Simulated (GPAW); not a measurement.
An input for GPAW 26.7.0 (Cu2O (Pn-3m)):

```python
import json
import numpy as np
from gpaw.mpi import world
from gpaw import GPAW

path = [[0.000000, 0.000000, 0.000000],
    [0.000000, 0.062500, 0.000000],
    [0.000000, 0.125000, 0.000000],
    [0.000000, 0.187500, 0.000000],
    [0.000000, 0.250000, 0.000000],
    [0.000000, 0.312500, 0.000000],
    [0.000000, 0.375000, 0.000000],
    [0.000000, 0.437500, 0.000000],
    [0.000000, 0.500000, 0.000000],
    [0.062500, 0.500000, 0.000000],
    [0.125000, 0.500000, 0.000000],
    [0.187500, 0.500000, 0.000000],
    [0.250000, 0.500000, 0.000000],
    [0.312500, 0.500000, 0.000000],
    [0.375000, 0.500000, 0.000000],
    [0.437500, 0.500000, 0.000000],
    [0.500000, 0.500000, 0.000000],
    [0.437500, 0.437500, 0.000000],
    [0.375000, 0.375000, 0.000000],
    [0.312500, 0.312500, 0.000000],
    [0.250000, 0.250000, 0.000000],
    [0.187500, 0.187500, 0.000000],
    [0.125000, 0.125000, 0.000000],
    [0.062500, 0.062500, 0.000000],
    [0.000000, 0.000000, 0.000000],
    [0.062500, 0.062500, 0.062500],
    [0.125000, 0.125000, 0.125000],
    [0.187500, 0.187500, 0.187500],
    [0.250000, 0.250000, 0.250000],
    [0.312500, 0.312500, 0.312500],
    [0.375000, 0.375000, 0.375000],
    [0.437500, 0.437500, 0.437500],
    [0.500000, 0.500000, 0.500000],
    [0.437500, 0.500000, 0.437500],
    [0.375000, 0.500000, 0.375000],
    [0.312500, 0.500000, 0.312500],
    [0.250000, 0.500000, 0.250000],
    [0.187500, 0.500000, 0.187500],
    [0.125000, 0.500000, 0.125000],
    [0.062500, 0.500000, 0.062500],
    [0.000000, 0.500000, 0.000000],
    [0.500000, 0.500000, 0.500000],
    [0.500000, 0.500000, 0.437500],
    [0.500000, 0.500000, 0.375000],
    [0.500000, 0.500000, 0.312500],
    [0.500000, 0.500000, 0.250000],
    [0.500000, 0.500000, 0.187500],
    [0.500000, 0.500000, 0.125000],
    [0.500000, 0.500000, 0.062500],
    [0.500000, 0.500000, 0.000000]]
calc = GPAW('gs.gpw').fixed_density(kpts=path,
    symmetry='off',
    nbands=38,
    convergence={'bands': 34},
    txt='bands.txt')
res = {}
kpts = calc.get_ibz_k_points()
res['kpts'] = kpts
res['eigenvalues'] = [calc.get_eigenvalues(kpt=k) for k in range(len(kpts))]
res['n_electrons'] = calc.get_number_of_electrons()

if world.rank == 0:
    with open('result.json', 'w') as f:
        json.dump(res, f, default=lambda x: x.tolist())
```

The database entry behind the starting cell differs from later determinations by our own check (0.1 to 0.3 % short, probably kX units), so it need not match the best structure at ambient conditions.

```sh
mpirun -n 4 gpaw python run.py
```

**Question.** Estimate wall time and host memory on 4 MPI ranks of Arm Neoverse V2, shared host.

It took 19 s; on shared hardware allow 9.4 s to 38 s. Peak host memory was 0.89 GiB.

[Paths, hosts, dates, memory and timing lines, banners, echoed tables and standing remarks are left out of the program output.]

[Logs are printed without paths, hosts, clocks, repeated set-up lines and the standing remarks that a program may print on its own settings, such as how far it seeks lower states.]

[Runs of the session that timed out or met a known fault of the program may be left out.]

[Hosts, paths, dates, database ids (printed as entryN), source tags and the programs' standing remarks are cut or masked in the printed files.]
